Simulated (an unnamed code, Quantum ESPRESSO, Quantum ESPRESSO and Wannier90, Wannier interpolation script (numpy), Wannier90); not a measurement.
# Spin Hall response of PtAu

Wanted: a Wannier model of PtAu with spin–orbit coupling and its spin Hall conductivity.

Method: PBE, plane waves, spinors with spin–orbit coupling; Wannier interpolation, in Quantum ESPRESSO and Wannier90.

Most raw output is cut from this account.

### Step 1. The starting structure

Symmetry: P-6m2, No. 187, hexagonal system. The conventional cell has a = 2.799 Å, b = 2.799 Å, c = 4.837 Å, α = 90.00°, β = 90.00°, γ = 120.00°. Nearest to Pt lie 6 Pt at 2.80 Å and 6 Au at 2.91 Å. Nearest to Au lie 6 Au at 2.80 Å and 6 Pt at 2.91 Å. Farther neighbours are not listed.

The cell is taken from the Materials Project. The cell comes from a database of computed structures and need not be a phase that has been made.

### Step 2. Self-consistent run

Without spin–orbit coupling the spin Hall conductivity of a non-magnetic crystal vanishes, so the run uses two-component states. It also sets the energy scale for the windows of the Wannier step.

scf.in reads:

```
&control
  calculation = 'scf', prefix = 'w', outdir = './tmp', pseudo_dir = './pseudo'
/
&system
  ibrav = 0, nat = 2, ntyp = 2
  ecutwfc = 71
  occupations = 'smearing', smearing = 'mp', degauss = 0.009996
  nbnd = 55
  noncolin = .true., lspinorb = .true.
/
&electrons
  conv_thr = 1e-09, mixing_beta = 0.4, mixing_mode = 'plain', electron_maxstep = 100
/
CELL_PARAMETERS angstrom
 2.79913562 0.00000000 0.00000000
 -1.39956781 2.42412256 0.00000000
 0.00000000 0.00000000 4.83734269
ATOMIC_SPECIES
 Pt 1.0 Pt.upf
 Au 1.0 Au.upf
ATOMIC_POSITIONS crystal
 Pt 0.66666667 0.33333333 0.00000000
 Au 0.00000000 0.00000000 0.50000000
K_POINTS automatic
 6 6 4 0 0 0
```

The run is started by

```
$ OMP_NUM_THREADS=1 mpirun -n 2 pw.x -nk 2 -in scf.in > scf.out
```

The job ended after 37 s (2 MPI ranks of Arm Neoverse V2, shared host; 74 s of CPU time).

This step gave:

- Fermi energy: 21.04 eV

The run, held to time reversal, converged; its Fermi energy lies at 21.04 eV on this program's zero.

### Step 3. States along a path

A path that lies mostly off the mesh serves as the test of the interpolation.

bands.in reads:

```
&control
  calculation = 'bands', prefix = 'w', outdir = './tmp', pseudo_dir = './pseudo', verbosity = 'low'
/
&system
  ibrav = 0, nat = 2, ntyp = 2
  ecutwfc = 71
  occupations = 'smearing', smearing = 'mp', degauss = 0.009996
  nbnd = 55
  noncolin = .true., lspinorb = .true.
/
&electrons
  conv_thr = 1e-09, mixing_beta = 0.4, mixing_mode = 'plain', electron_maxstep = 100, diago_full_acc = .true.
/
CELL_PARAMETERS angstrom
 2.79913562 0.00000000 0.00000000
 -1.39956781 2.42412256 0.00000000
 0.00000000 0.00000000 4.83734269
ATOMIC_SPECIES
 Pt 1.0 Pt.upf
 Au 1.0 Au.upf
ATOMIC_POSITIONS crystal
 Pt 0.66666667 0.33333333 0.00000000
 Au 0.00000000 0.00000000 0.50000000
K_POINTS crystal_b
6
 0.00000000 0.00000000 0.00000000 10
 0.50000000 -0.00000000 0.00000000 10
 0.33333333 0.33333333 0.00000000 10
 0.00000000 0.00000000 0.00000000 10
 0.00000000 0.00000000 0.50000000 10
 0.50000000 -0.00000000 0.50000000 10
```

The run is started by

```
$ OMP_NUM_THREADS=1 mpirun -n 2 pw.x -nk 2 -in bands.in > bands.out
```

Wall time 68 s (2 MPI ranks); 2.3 min of CPU time.

### Step 4. Non-self-consistent run

This interface needs every point of a uniform mesh, without symmetry, and many empty states for the outer window.

nscf.in reads:

```
&control
  calculation = 'nscf', prefix = 'w', outdir = './tmp', pseudo_dir = './pseudo', verbosity = 'low'
/
&system
  ibrav = 0, nat = 2, ntyp = 2
  ecutwfc = 71
  occupations = 'smearing', smearing = 'mp', degauss = 0.009996
  nbnd = 90
  noncolin = .true., lspinorb = .true.
  nosym = .true., noinv = .true.
/
&electrons
  conv_thr = 1e-09, mixing_beta = 0.4, mixing_mode = 'plain', electron_maxstep = 100, diago_full_acc = .true.
/
CELL_PARAMETERS angstrom
 2.79913562 0.00000000 0.00000000
 -1.39956781 2.42412256 0.00000000
 0.00000000 0.00000000 4.83734269
ATOMIC_SPECIES
 Pt 1.0 Pt.upf
 Au 1.0 Au.upf
ATOMIC_POSITIONS crystal
 Pt 0.66666667 0.33333333 0.00000000
 Au 0.00000000 0.00000000 0.50000000
K_POINTS crystal
108
 0.0000000000 0.0000000000 0.0000000000 0.00925926
 0.0000000000 0.0000000000 0.3333333333 0.00925926
 0.0000000000 0.0000000000 0.6666666667 0.00925926
 ... (the rest of the uniform mesh)
```

The run is started by

```
$ OMP_NUM_THREADS=1 mpirun -n 2 pw.x -nk 2 -in nscf.in > nscf.out
```

Run time: 5.3 min. Hardware: 2 MPI ranks.

### Step 5. Overlaps, projections and spin matrices

Overlaps between neighbouring points give spreads and the position operator; the spin matrices serve the spin current.

pw2wan.in reads:

```
&inputpp
  outdir = './tmp', prefix = 'w', seedname = 'w'
  write_mmn = .true., write_amn = .true., write_spn = .true., spn_formatted = .true.
/
```

The run is started by

```
$ OMP_NUM_THREADS=1 mpirun -n 2 pw2wannier90.x -in pw2wan.in > pw2wannier90.out
```

Run time: 60 s. Hardware: 2 MPI ranks; 2 min of CPU time.

### Step 6. Wannier90

Wannier90 first disentangles the subspace, then fixes the gauge.

w.win reads:

```
num_wann = 36
num_bands = 74
exclude_bands = 1-16
dis_win_max = 61.47
dis_froz_max = 24.04
dis_num_iter = 200
dis_conv_tol = 1e-7
dis_mix_ratio = 0.8
num_iter = 200
conv_tol = 1e-6
conv_window = 4
num_print_cycles = 50
guiding_centres = true
spinors = true
spn_formatted = true
write_u_matrices = true
begin projections
f=0.666667,0.333333,0.000000:s;p;d
f=0.000000,0.000000,0.500000:s;p;d
end projections
begin unit_cell_cart
ang
 2.79913562 0.00000000 0.00000000
 -1.39956781 2.42412256 0.00000000
 0.00000000 0.00000000 4.83734269
end unit_cell_cart
begin atoms_frac
Pt 0.66666667 0.33333333 0.00000000
Au 0.00000000 0.00000000 0.50000000
end atoms_frac
mp_grid = 6 6 3
begin kpoints
 0.0000000000 0.0000000000 0.0000000000
 0.0000000000 0.0000000000 0.3333333333
 0.0000000000 0.0000000000 0.6666666667
 ... (the rest of the uniform mesh)
end kpoints
```

The run is started by

```
$ OMP_NUM_THREADS=1 mpirun -n 2 wannier90.x w > wannier90.out
```

Read from the output:

| Property | Result |
| --- | --- |
| gauge-invariant spread | 28.00 Å² |
| diagonal spread | 0.01172 Å² |
| off-diagonal spread | 7.752 Å² |
| total spread | 35.76 Å² |

### Step 7. Check of the interpolation

Before any sum the model is held against the path.

w.win reads:

```
(the same file with)
geninterp = true
```

The run is started by

```
$ OMP_NUM_THREADS=1 postw90.x w > geninterp.out
```

Wannier model against the run's bands. The electronic bands at the labelled points (eV, zero at the Fermi level; # counts the bands kept):

```
  point    #19    #20    #21    #22    #23    #24    #25    #26
      Γ  -0.78  -0.78  -0.78  -0.78   0.00   0.00   4.04   4.04
halfway  -1.21  -1.21  -0.27  -0.27   4.02   4.02   4.62   4.62
      M   0.68   0.68   1.63   1.63   3.32   3.32   6.60   6.60
halfway  -0.45  -0.26   2.77   2.79   3.72   3.73   7.49   7.50
      K  -0.88  -0.64   3.58   3.65   4.20   4.28   6.04   6.29
halfway  -0.64  -0.57  -0.40  -0.30   4.18   4.19   5.74   5.74
      Γ  -0.78  -0.78  -0.78  -0.78   0.00   0.00   4.04   4.04
halfway  -1.95  -1.85  -0.67  -0.67  -0.09  -0.06   7.02   7.02
      A  -1.66  -1.66  -0.72  -0.72  -0.18  -0.18  12.55  12.55
halfway  -1.03  -1.01  -0.56  -0.54  -0.26  -0.24  12.45  12.47
      L   0.66   0.66   1.08   1.08   1.58   1.58   5.43   5.43
```

The same for DFT:

```
point    #19    #20    #21    #22    #23    #24    #25    #26
    Γ  -0.78  -0.78  -0.78  -0.78   0.00   0.00   4.02   4.02
    M   0.68   0.68   1.63   1.63   3.26   3.26   6.40   6.40
    K  -0.88  -0.64   3.55   3.61   4.11   4.21   5.09   5.33
    Γ  -0.78  -0.78  -0.78  -0.78   0.00   0.00   4.02   4.02
    A  -1.66  -1.66  -0.72  -0.72  -0.18  -0.18  11.04  11.04
    L   0.66   0.66   1.10   1.10   1.59   1.59   5.22   5.22
```

Read from the output:

```yaml
miss_along_the_path_near_the_fermi_energy_r_m_s: 0.0123 eV
miss_along_the_path_near_the_fermi_energy_largest: 0.073 eV
```

### Step 8. Interpolation on dense meshes

The spin Berry curvature peaks sharply where spin–orbit coupling splits states near the Fermi energy, so the sum is repeated on finer meshes, and a temperature smooths the occupation step.

A script takes Wannier90's subspace and gauge as they are, with no iterations of its own, and reads the exact spin matrices. Pairs of states closer than 0.02 eV are damped in the spin and orbital sums (the key broadening serves the optics alone). Meshes are rounded to multiples of the Wannier mesh, and the results are averaged over the point group, which imposes its zeros and equalities. The key l_leaves_out drops the listed p shells from the orbital operator. 

berry.in reads:

```
seed = w
model = wannier90
reduce_mesh = true
fermi_energy = 21.04216
temperature = 300
threads = 2
electrons = 21
meshes = 30 30 15  60 60 30  84 84 42
outer_window = 11.4 61.47
frozen_window = 11.4 24.04
l_leaves_out = 2 5  # p shells of the metals
broadening = 0.1
plane = -0.5 -0.0 -0.5  1 0 0  0 0 1
plane_points = 61
node_window = 0.2
node_mesh = 14
```

The run is started by

```
$ python berry.py berry.in
```

Elapsed: 72 s, on 2 threads; peak memory 0.49 GiB; 2.2 min of CPU time.

Counting electrons on the dense mesh moves the Fermi energy by +205 meV from the typed one; the mesh and smearing of the self-consistent run and the miss of the model all enter. All sums of the script use the moved value.

The model follows the run's bands within 1.5 eV of the Fermi energy to 12 meV r.m.s. and 73 meV at worst, inside the 50 and 400 meV that were set as limits.

On the meshes from coarse to fine the spin Hall component z:xy at 300 K reads 637, 663 and 661 (hbar/e) S/cm. The last step changes it by under 1 %, so at the Fermi energy the sum has settled for this model.

T = 300 K, mesh [84, 84, 42]. Spin Hall conductivity against shift of the Fermi energy, zero at the neutral filling; values in (hbar/e) S/cm:

```
shift of the Fermi energy (eV)  z:xy  x:yz  y:zx
                         -1.50   775  -340  1496
                         -1.40   875   124  2107
                         -1.35   780   197  2006
                         -1.25   782  78.8  1597
                         -1.20   842   -18  1418
                         -1.10   830   209  1136
                         -1.00   780   898  1305
                         -0.95   748  1132  1441
                         -0.85   553  1707  1577
                         -0.75   169  1863  1603
                         -0.70  56.5  1896  1627
                         -0.60   400  1656  1592
                         -0.55   675  1527  1567
                         -0.45  1024  1489  1588
                         -0.35  1022  1614  1819
                         -0.30   959  1666  1844
                         -0.20   763  1727  1873
                         -0.10   683  1773  1875
                         -0.05   662  1726  1869
                          0.00   661  1706  1860
                          0.05   632  1682  1851
                          0.10   684  1629  1813
                          0.20   747  1508  1708
                          0.30   829  1434  1589
                          0.35   869  1416  1519
                          0.45   901  1393  1518
                          0.55   818  1355  1540
                          0.60   733  1342  1519
                          0.70   620  1198  1328
                          0.75   560  1164  1269
                          0.85   426  1130  1132
                          0.95   342  1066  1099
                          1.00   302  1048  1046
                          1.10   245  1078  1015
                          1.20   230  1014   941
                          1.25   212  1117   902
                          1.35   215   947   864
                          1.40   217   999   811
                          1.50   200  1070   792
```

The orbital current is built from atom-centred L of d and f shells and p of p-block atoms; its size, and at times its sign, hang on that choice and on the model.

T = 300 K, mesh [84, 84, 42]. Table of orbital Hall conductivity by shift of the Fermi energy, zero at the neutral filling; values in (hbar/e) S/cm:

```
shift of the Fermi energy (eV)  z:xy   x:yz  y:zx
                         -1.50  3171   3460  3432
                         -1.40  3032   3176  3043
                         -1.35  2876   2936  2839
                         -1.25  2554   2564  2654
                         -1.20  2452   2244  2580
                         -1.10  2239   1320  2425
                         -1.00  2063    629  2205
                         -0.95  1922    692  2229
                         -0.85  1653    692  2335
                         -0.75  1837    649  1926
                         -0.70  1938    539  1736
                         -0.60  1897    104  1348
                         -0.55  1753    -87  1189
                         -0.45  1414   -539  1070
                         -0.35  1405  -85.9  1067
                         -0.30  1398    113  1053
                         -0.20  1311    168  1024
                         -0.10  1248    152   987
                         -0.05  1227    135   976
                          0.00  1208    124   964
                          0.05  1179    111   958
                          0.10  1157   97.7   936
                          0.20  1067   72.8   877
                          0.30   954   76.4   827
                          0.35   870   83.4   803
                          0.45   733    106   755
                          0.55   612    136   697
                          0.60   529    149   660
                          0.70   415    149   560
                          0.75   389    159   536
                          0.85   373    189   511
                          0.95   394    216   523
                          1.00   397    228   522
                          1.10   419    262   535
                          1.20   438    282   546
                          1.25   449    309   550
                          1.35   474    314   570
                          1.40   485    335   574
                          1.50   502    364   592
```

Sign(Ω) log10(1 + |Ω|/Å²), Ω along x of the filled states over k along [1.0, 0.0, 0.0] and k along [0.0, 0.0, 1.0].

Ten even steps from '0' (-1.44) to '9' (1.44), each cell a mean:
```
445864444444444444444444467344
226765544444444444444445567522
015665555444444444444555566510
014555555554444444445555555410
124555555555444444555555554421
324445555555544445555555544323
334445555555544445555555544333
446445555555554455555555544544
444445555555554455555555544444
444445555555554455555555554444
444455544555554444555555555444
555444444444444444444544445555
555554444444444444444444455555
555554444444444444444444455555
554554444444444444444444455355
666554444444444444444444455566
676554444444444444444444455576
875544444444444444444444444578
985444444444444444444444444589
984334444444444444444444433489
774234444444444444444444432377
556434444444444444444444433455
```
Columns: k along [1.0, 0.0, 0.0] from -0.5 to 0.5; rows upwards: k along [0.0, 0.0, 1.0] from -0.5 to 0.5.

Touching points found near the Fermi energy:

```
      k1       k2       k3  lower band of the model  E - EF (eV)  Chern number (0: line or unresolved)
-1.00e-4   0.3507   -0.001                       21       -0.101                                     0
  0.4434  -0.4434   0.0323                       19        0.196                                     0
 -0.0093   0.3811  -0.4732                       22        0.135                                     1
  0.0073  -0.3799  -0.4727                       22        0.135                                    -1
   0.381  -0.3738  -0.4735                       22        0.137                                     1
  0.3809  -0.0069   -0.472                       22        0.139                                     1
 -0.3807   0.0075  -0.4734                       22        0.133                                    -1
```

### Step 9. Spin Hall conductivity by postw90

postw90 gives one component by its own formula, as a check of size and sign.

w.win reads:

```
(the same file with)
berry = true
berry_task = shc
shc_method = qiao
berry_kmesh = 18 18 9
shc_alpha = 1
shc_beta = 2
shc_gamma = 3
kubo_adpt_smr = false
kubo_smr_fixed_en_width = 0.02
fermi_energy_min = 20.0422
fermi_energy_max = 22.0422
fermi_energy_step = 0.1
```

The run is started by

```
$ OMP_NUM_THREADS=1 mpirun -n 2 postw90.x w > shc.out
```

T = 0 K, mesh [18, 18, 9]. The spin Hall conductivity, z:xy by shift of the Fermi energy, zero at the Fermi energy typed for the model:

```
shift of the Fermi energy (eV)  spin Hall conductivity, z:xy ((hbar/e) S/cm)
                        -1.000                                          1543
                        -0.900                                           445
                        -0.800                                           685
                        -0.700                                          1030
                        -0.600                                           938
                        -0.500                                         -1261
                        -0.400                                          -534
                        -0.300                                          1486
                        -0.200                                           938
                        -0.100                                           710
                         0.000                                           185
                         0.100                                           481
                         0.200                                           481
                         0.300                                          -683
                         0.400                                          1416
                         0.500                                          1166
                         0.600                                           766
                         0.700                                          3601
                         0.800                                           152
                         0.900                                          1652
                         1.000                                          -224
```

The scan is centred on the Fermi energy typed for the model. At zero temperature and on this coarse mesh it is a rough check: at zero shift it gives 185, and the dense sum at 300 K gave 661 for this component, at a Fermi energy moved by +205 meV.

### Step 10. By hand

The volume an atom is 16.41 Å³, and its cube root, d = 2.54 Å, serves as a length scale. One conductance quantum over that length gives (e²/h)/d = 3.874×10⁻⁵ S / 2.54×10⁻⁸ cm = 1525 S/cm. The computed 661 (ħ/e) × S/cm is 0.43 of that. For a sample with a resistivity of 50 μΩ cm (σ = 2×10⁴ S/cm, a value assumed for the example) the spin Hall angle, θ = (2e/ħ) σ_s/σ, would be 2 × 661/20000 = 6.6 %; authors who leave out the factor 2 quote half of that.

### Step 11. Summary of results

```yaml
spin_hall_conductivity_z_xy_spin_current_field_at_300_k: 661 (hbar/e) S/cm
orbital_hall_conductivity_z_xy_at_300_k_atom_centred_l_of_d_and_f_shells_and_p_of_p_block_atoms: 1208 (hbar/e) S/cm
wannier_functions: 36, miss along the path 12 meV r.m.s. near the Fermi energy
```

In words: The spin Hall conductivity z:xy is 661 (hbar/e) S/cm, a sizeable value. Within ±1.0 eV this spin Hall component is largest in size, about 1054, with the Fermi energy shifted by -0.40 eV; away from zero shift the mesh wasn't checked. The largest component of the tensor is another one, x:zy with -1860 on the last mesh and -1865 on the one before. Along the transition series the intrinsic spin Hall conductivity tends to be negative up to about seven s and d electrons an atom and positive beyond, following the sign of L·S. This crystal has 10, and its sign follows the trend. The curvature is concentrated in small spots (up to 4178 Å² on the map), which is why the sums need dense meshes. The search found 5 touching points with a Chern number within 0.2 eV of the Fermi energy; their charges sum to +1, so the list is not whole. Only the intrinsic part is computed; wherever there are carriers, scattering adds side-jump and skew parts of either sign. The cell comes from a database of computed structures and need not be a phase that has been made.

[Logs and program files are shortened in this print: banners, set-up blocks, solver, clock and traceback lines can be left out without a mark of their own.]

[Logs are printed without paths, hosts, clocks, repeated set-up lines and the standing remarks that a program may print on its own settings, such as how far it seeks lower states.]

[Hosts, paths, dates, database ids (printed as entryN), source tags and the programs' standing remarks are cut or masked in the printed files.]

[Where a cell is said to come from a database of computed structures, the database is the Materials Project.]

[Lattice constants of own cells that a recipe calls measured were typed without a cited source.]

[This study's Quantum ESPRESSO runs used version 7.5.]
